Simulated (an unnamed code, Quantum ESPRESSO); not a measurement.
# The valence band of LaB6 as photoemission sees it, part 4 of 8

Wanted: projected DOS of LaB6, weighted into photoemission and X-ray emission spectra, at several levels of theory.

The unnamed code and Quantum ESPRESSO 7.5; DFT, PBEsol, plane-wave PAW, default files, scalar-relativistic (the session's first sound run).

So far. Step 2 (The base run): The DOS rests on a finite mesh, so a small value at the Fermi level is uncertain. At the Fermi level the DOS is 0.86 states/eV a cell, and on the broadened curves B 2p holds 45 % of the total there. Step 5 (With LDA): Of the bands kept, 1 crosses the Fermi level on this path.

**7. Quantum ESPRESSO: self-consistent run**

This step: DFT, PBEsol, plane waves, ultrasoft GBRV pseudopotentials, scalar-relativistic (Quantum ESPRESSO 7.5).

The main run's cell is run in Quantum ESPRESSO, with other potentials, to see which digits hang on the program.

Contents of scf.in:

```
&control
  calculation = 'scf'
  prefix = 'pes'
  outdir = './tmp'
  pseudo_dir = './pp'
  tprnfor = .true.
  tstress = .true.
/
&system
  ibrav = 0
  nat = 7
  ntyp = 2
  ecutwfc = 40.0
  ecutrho = 200.0
  occupations = 'smearing'
  nbnd = 33
  smearing = 'fd'
  degauss = 0.00367
/
&electrons
  conv_thr = 7e-09
  mixing_beta = 0.5
  electron_maxstep = 120
/
ATOMIC_SPECIES
La 138.9055 la_pbesol_v1.uspp.F.UPF
B 10.8100 b_pbesol_v1.4.uspp.F.UPF
CELL_PARAMETERS angstrom
 4.157000000 0.000000000 0.000000000
 0.000000000 4.157000000 0.000000000
 0.000000000 0.000000000 4.157000000
ATOMIC_POSITIONS crystal
La 0.000000000 0.000000000 0.000000000
B 0.500000000 0.500000000 0.802500000
B 0.500000000 0.500000000 0.197500000
B 0.500000000 0.802500000 0.500000000
B 0.802500000 0.500000000 0.500000000
B 0.500000000 0.197500000 0.500000000
B 0.197500000 0.500000000 0.500000000
K_POINTS automatic
8 8 8 0 0 0
```

On the command line:

```console
$ OMP_NUM_THREADS=1 mpirun -n 2 pw.x -nk 2 -in scf.in > scf.out
```

Log:

```text
Program PWSCF v.7.5 starts

     This program is part of the open-source Quantum ESPRESSO suite
     for quantum simulation of materials; please cite
         "P. Giannozzi et al., J. Phys.:Condens. Matter 21 395502 (2009);
         "P. Giannozzi et al., J. Phys.:Condens. Matter 29 465901 (2017);
         "P. Giannozzi et al., J. Chem. Phys. 152 154105 (2020);
          URL
     in publications or presentations arising from this work. More details at

     Parallel version (MPI & OpenMP), running on       2 processor cores
     Number of MPI processes:                 2
     Threads/MPI process:                     1

     MPI processes distributed on     1 nodes
     85170 MiB available memory on the printing compute node when the environment starts

     Current dimensions of program PWSCF are:
     Max number of different atomic species (ntypx) = 10
     Max number of k-points (npk) =  40000
     Max angular momentum in pseudopotentials (lmaxx) =  4
     Message from routine setup:
     using ibrav=0 with symmetry is DISCOURAGED, use correct ibrav instead

     K-points division:     npool     =       2
     Subspace diagonalization in iterative solution of the eigenvalue problem:
     a serial algorithm will be used

     G-vector sticks info
     --------------------
     sticks:   dense  smooth     PW     G-vecs:    dense   smooth      PW
     Sum         973     793    241                23031    16663    2801

     Using Slab Decomposition

     bravais-lattice index     =            0
     lattice parameter (alat)  =       7.8556  a.u.
     unit-cell volume          =     484.7710 (a.u.)^3
     number of atoms/cell      =            7
     number of atomic types    =            2
     number of electrons       =        29.00
     number of Kohn-Sham states=           33
     kinetic-energy cutoff     =      40.0000  Ry
     charge density cutoff     =     200.0000  Ry
     scf convergence threshold =      7.0E-09
     mixing beta               =       0.5000
     number of iterations used =            8  plain     mixing
     Exchange-correlation= SLA  PW   PSX  PSC
                           (   1   4  10   8   0   0   0)

     celldm(1)=   7.855592  celldm(2)=   0.000000  celldm(3)=   0.000000
     celldm(4)=   0.000000  celldm(5)=   0.000000  celldm(6)=   0.000000

     crystal axes: (cart. coord. in units of alat)
               a(1) = (   1.000000   0.000000   0.000000 )
               a(2) = (   0.000000   1.000000   0.000000 )
               a(3) = (   0.000000   0.000000   1.000000 )

     reciprocal axes: (cart. coord. in units 2 pi/alat)
               b(1) = (  1.000000  0.000000  0.000000 )
               b(2) = (  0.000000  1.000000  0.000000 )
               b(3) = (  0.000000  0.000000  1.000000 )

     PseudoPot. # 1 for La read from file:
     ./pp/la_pbesol_v1.uspp.F.UPF
     Pseudo is Ultrasoft + core correction, Zval = 11.0
     Generated by new atomic code, or converted to UPF format
     Using radial grid of  995 points,  8 beta functions with:
                l(1) =   0
                l(2) =   0
                l(3) =   1
                l(4) =   1
                l(5) =   2
                l(6) =   2
                l(7) =   3
                l(8) =   3
     Q(r) pseudized with  8 coefficients,  rinner =    1.700   1.700   1.700
                                                       1.700   1.700   1.700
                                                       1.700

     PseudoPot. # 2 for B  read from file:
     ./pp/b_pbesol_v1.4.uspp.F.UPF
     Pseudo is Ultrasoft + core correction, Zval =  3.0
     Generated by new atomic code, or converted to UPF format
     Using radial grid of  781 points,  4 beta functions with:
                l(1) =   0
                l(2) =   0
                l(3) =   1
                l(4) =   1
     Q(r) pseudized with  8 coefficients,  rinner =    1.100   1.100   1.100

     atomic species   valence    mass     pseudopotential
     La               11.00   138.90550     La( 1.00)
     B                 3.00    10.81000     B ( 1.00)

     48 Sym. Ops., with inversion, found

   Cartesian axes

     site n.     atom                  positions (alat units)
         1        La     tau(   1) = (   0.0000000   0.0000000   0.0000000  )
         2        B      tau(   2) = (   0.5000000   0.5000000   0.8025000  )
         3        B      tau(   3) = (   0.5000000   0.5000000   0.1975000  )
         4        B      tau(   4) = (   0.5000000   0.8025000   0.5000000  )
         5        B      tau(   5) = (   0.8025000   0.5000000   0.5000000  )
         6        B      tau(   6) = (   0.5000000   0.1975000   0.5000000  )
         7        B      tau(   7) = (   0.1975000   0.5000000   0.5000000  )

     number of k points=    35  Fermi-Dirac smearing, width (Ry)=  0.0037
                       cart. coord. in units 2pi/alat
        k(    1) = (   0.0000000   0.0000000   0.0000000), wk =   0.0039062
        k(    2) = (   0.0000000   0.0000000   0.1250000), wk =   0.0234375
        k(    3) = (   0.0000000   0.0000000   0.2500000), wk =   0.0234375
        k(    4) = (   0.0000000   0.0000000   0.3750000), wk =   0.0234375
        k(    5) = (   0.0000000   0.0000000  -0.5000000), wk =   0.0117188
        k(    6) = (   0.0000000   0.1250000   0.1250000), wk =   0.0468750
        k(    7) = (   0.0000000   0.1250000   0.2500000), wk =   0.0937500
        k(    8) = (   0.0000000   0.1250000   0.3750000), wk =   0.0937500
        k(    9) = (   0.0000000   0.1250000  -0.5000000), wk =   0.0468750
        k(   10) = (   0.0000000   0.2500000   0.2500000), wk =   0.0468750
        k(   11) = (   0.0000000   0.2500000   0.3750000), wk =   0.0937500
        k(   12) = (   0.0000000   0.2500000  -0.5000000), wk =   0.0468750
        k(   13) = (   0.0000000   0.3750000   0.3750000), wk =   0.0468750
        k(   14) = (   0.0000000   0.3750000  -0.5000000), wk =   0.0468750
        k(   15) = (   0.0000000  -0.5000000  -0.5000000), wk =   0.0117188
        k(   16) = (   0.1250000   0.1250000   0.1250000), wk =   0.0312500
[...]
k(   28) = (   0.2500000   0.2500000  -0.5000000), wk =   0.0468750
        k(   29) = (   0.2500000   0.3750000   0.3750000), wk =   0.0937500
        k(   30) = (   0.2500000   0.3750000  -0.5000000), wk =   0.0937500
        k(   31) = (   0.2500000  -0.5000000  -0.5000000), wk =   0.0234375
        k(   32) = (   0.3750000   0.3750000   0.3750000), wk =   0.0312500
        k(   33) = (   0.3750000   0.3750000  -0.5000000), wk =   0.0468750
[...]
total energy              =    -140.61981143 Ry
     estimated scf accuracy    <       0.00000226 Ry

     iteration #  7     ecut=    40.00 Ry     beta= 0.50
     Davidson diagonalization with overlap
     ethr =  7.79E-09,  avg # of iterations =  2.3

     negative rho (up, down):  4.893E-02 0.000E+00

     total energy              =    -140.61981218 Ry
     estimated scf accuracy    <       0.00000003 Ry

     iteration #  8     ecut=    40.00 Ry     beta= 0.50
     Davidson diagonalization with overlap
     ethr =  9.15E-11,  avg # of iterations =  4.0

     negative rho (up, down):  4.894E-02 0.000E+00

     End of self-consistent calculation

          k = 0.0000 0.0000 0.0000 (  2103 PWs)   bands (ev):

   -20.9975  -4.6628  -4.6628  -4.6628  -3.2492   4.2434   4.6850   4.6850
     4.6850   5.1125   5.1125  10.3492  10.3492  10.3492  12.3278  12.3278
    12.3278  13.5577  13.5577  14.1526  14.3424  14.3424  14.3424  15.3918
    15.3918  15.3918  16.3614  16.3614  16.3614  18.2836  18.9612  18.9612
    18.9612

          k = 0.0000 0.0000 0.1250 (  2072 PWs)   bands (ev):

   -20.9939  -4.8162  -4.6510  -4.6510  -3.0836   3.4451   4.6762   4.6762
     4.7278   5.1749   6.0888   9.9047   9.9047  10.4024  11.5915  12.8424
    12.8424  13.6490  14.0250  14.1655  14.3586  14.3586  14.4137  15.3269
    15.3269  15.8005  16.1323  16.1369  16.1369  17.5338  19.6653  19.6653
    19.8158

          k = 0.0000 0.0000 0.2500 (  2036 PWs)   bands (ev):

   -20.9853  -5.1084  -4.6221  -4.6221  -2.7444   2.4831   4.6497   4.6497
     4.9765   5.3406   7.3716   9.2629   9.2629  10.5402  10.5824  13.4931
    13.4931  13.7842  14.2129  14.3154  14.4052  14.4052  14.6966  14.7973
    14.7973  15.5933  16.6522  16.6522  16.8258  16.9001  20.7241  20.9738
    21.0064

          k = 0.0000 0.0000 0.3750 (  2060 PWs)   bands (ev):

   -20.9767  -5.3437  -4.5929  -4.5929  -2.4295   1.7905   4.6154   4.6154
     5.2261   5.5350   8.4598   8.8460   8.8460   9.8360  10.6946  13.6859
    13.6859  13.7924  14.3257  14.3349  14.3349  14.3975  14.4968  14.4968
    15.0150  15.1036  16.6195  17.8203  17.8203  18.0410  19.1671  20.9396
    22.0605

          k = 0.0000 0.0000-0.5000 (  2088 PWs)   bands (ev):

[...]
22.1587

          k = 0.0000 0.1250 0.1250 (  2053 PWs)   bands (ev):

[...]
21.0562

          k = 0.0000 0.1250 0.2500 (  2058 PWs)   bands (ev):

[...]
21.0512

          k = 0.0000 0.1250 0.3750 (  2062 PWs)   bands (ev):

[...]
22.0008

          k = 0.0000 0.1250-0.5000 (  2076 PWs)   bands (ev):

[...]
22.1018

          k = 0.0000 0.2500 0.2500 (  2063 PWs)   bands (ev):

[...]
21.2168

          k = 0.0000 0.2500 0.3750 (  2070 PWs)   bands (ev):

[...]
21.5621

          k = 0.0000 0.2500-0.5000 (  2078 PWs)   bands (ev):

[...]
21.5389

          k = 0.0000 0.3750 0.3750 (  2077 PWs)   bands (ev):

[...]
20.3361

          k = 0.0000 0.3750-0.5000 (  2080 PWs)   bands (ev):

[...]
21.0257

          k = 0.0000-0.5000-0.5000 (  2096 PWs)   bands (ev):

[...]
21.2105

          k = 0.1250 0.1250 0.1250 (  2058 PWs)   bands (ev):

[...]
k = 0.1250 0.1250 0.2500 (  2066 PWs)   bands (ev):

[...]
k = 0.1250 0.1250 0.3750 (  2070 PWs)   bands (ev):

[...]
k = 0.1250 0.1250-0.5000 (  2072 PWs)   bands (ev):

[...]
k = 0.1250 0.2500 0.2500 (  2069 PWs)   bands (ev):

[...]
k = 0.1250 0.2500 0.3750 (  2068 PWs)   bands (ev):

[...]
k = 0.1250 0.2500-0.5000 (  2076 PWs)   bands (ev):

[...]
k = 0.1250 0.3750 0.3750 (  2073 PWs)   bands (ev):

[...]
k = 0.1250 0.3750-0.5000 (  2072 PWs)   bands (ev):

[...]
k = 0.1250-0.5000-0.5000 (  2072 PWs)   bands (ev):

[...]
k = 0.2500 0.2500 0.2500 (  2070 PWs)   bands (ev):

[...]
k = 0.2500 0.2500 0.3750 (  2086 PWs)   bands (ev):

[...]
k = 0.2500 0.2500-0.5000 (  2084 PWs)   bands (ev):

[...]
21.2983

          k = 0.2500 0.3750 0.3750 (  2080 PWs)   bands (ev):

[...]
20.5557

          k = 0.2500 0.3750-0.5000 (  2082 PWs)   bands (ev):

[...]
20.4457

          k = 0.2500-0.5000-0.5000 (  2052 PWs)   bands (ev):

[...]
20.4166

          k = 0.3750 0.3750 0.3750 (  2082 PWs)   bands (ev):

[...]
19.9210

          k = 0.3750 0.3750-0.5000 (  2074 PWs)   bands (ev):

[...]
20.2191

          k = 0.3750-0.5000-0.5000 (  2072 PWs)   bands (ev):

   -20.9305  -4.9698  -4.9698  -4.8875  -2.4084   2.2324   2.2324   2.3727
     7.1854   7.4302   7.4302   9.2324   9.7293   9.7293  13.9109  13.9884
    13.9884  14.0810  14.0907  14.1065  14.1065  16.1878  16.2412  16.2500
    16.3667  16.3667  17.6833  17.9874  17.9874  18.1232  18.9125  19.3326
    20.0526

          k =-0.5000-0.5000-0.5000 (  2008 PWs)   bands (ev):

   -20.9271  -4.9473  -4.9473  -4.9473  -2.3519   2.1392   2.1392   2.1392
     7.4217   7.4217   7.4217   9.7586   9.7586   9.7586  13.7833  14.0580
    14.0580  14.0580  14.0938  14.0938  14.0938  16.4573  16.4573  16.5945
    16.5945  16.5945  17.2998  17.4443  18.6240  18.6241  18.6241  19.2966
    19.2967

     the Fermi energy is    12.0290 ev

!    total energy              =    -140.61981220 Ry
     estimated scf accuracy    <          5.4E-09 Ry
     smearing contrib. (-TS)   =      -0.00046331 Ry
     internal energy E=F+TS    =    -140.61934889 Ry

     The total energy is F=E-TS. E is the sum of the following terms:
     one-electron contribution =      17.86751217 Ry
     hartree contribution      =       8.10780178 Ry
     xc contribution           =     -66.87619446 Ry
     ewald contribution        =     -99.71846839 Ry

     convergence has been achieved in   8 iterations

     negative rho (up, down):  4.894E-02 0.000E+00

     Forces acting on atoms (cartesian axes, Ry/au):

     atom    1 type  1   force =     0.00000000    0.00000000    0.00000000
     atom    2 type  2   force =     0.00000000    0.00000000   -0.02436628
     atom    3 type  2   force =     0.00000000    0.00000000    0.02436628
     atom    4 type  2   force =     0.00000000   -0.02436628    0.00000000
     atom    5 type  2   force =    -0.02436628   -0.00000000    0.00000000
     atom    6 type  2   force =     0.00000000    0.02436628    0.00000000
     atom    7 type  2   force =     0.02436628    0.00000000    0.00000000

     Total force =     0.059685     Total SCF correction =     0.000022

     Computing stress (Cartesian axis) and pressure

     negative rho (up, down):  4.894E-02 0.000E+00
          total   stress  (Ry/bohr**3)                   (kbar)     P=      -36.63
  -0.00024898   0.00000000   0.00000000          -36.63        0.00        0.00
   0.00000000  -0.00024898   0.00000000            0.00      -36.63        0.00
   0.00000000   0.00000000  -0.00024898            0.00        0.00      -36.63

     XML data file, charge density, pseudopotentials, collected wavefunctions

     Called by init_run:

     Called by electrons:

     Called by c_bands:

     Called by *egterg:

     Called by h_psi:

     General routines

     Parallel routines

=------------------------------------------------------------------------------=
   JOB DONE.
=------------------------------------------------------------------------------=
```

Hardware: 2 MPI ranks of Arm Neoverse V2, shared host.

Numbers from this step:

```yaml
free_energy: -1913.2300 eV
fermi_energy: 12.03 eV
pressure: -3.663 GPa
```

The run ends at a pressure of -3.66 GPa, with forces up to 0.63 eV/Å.

(Part 4 of 8 ends here.)

[Logs are printed without paths, hosts, clocks, repeated set-up lines and the standing remarks that a program may print on its own settings, such as how far it seeks lower states.]

[Hosts, paths, dates, database ids (printed as entryN), source tags and the programs' standing remarks are cut or masked in the printed files.]

[Maps of the electrostatic potential energy from the unnamed code leave out the sawtooth potential of an applied field or a dipole correction, so their vacuum need not be flat; work functions include it.]

[Peak lists hold at most the 14 tallest peaks of each spectrum; further lines can be left out.]
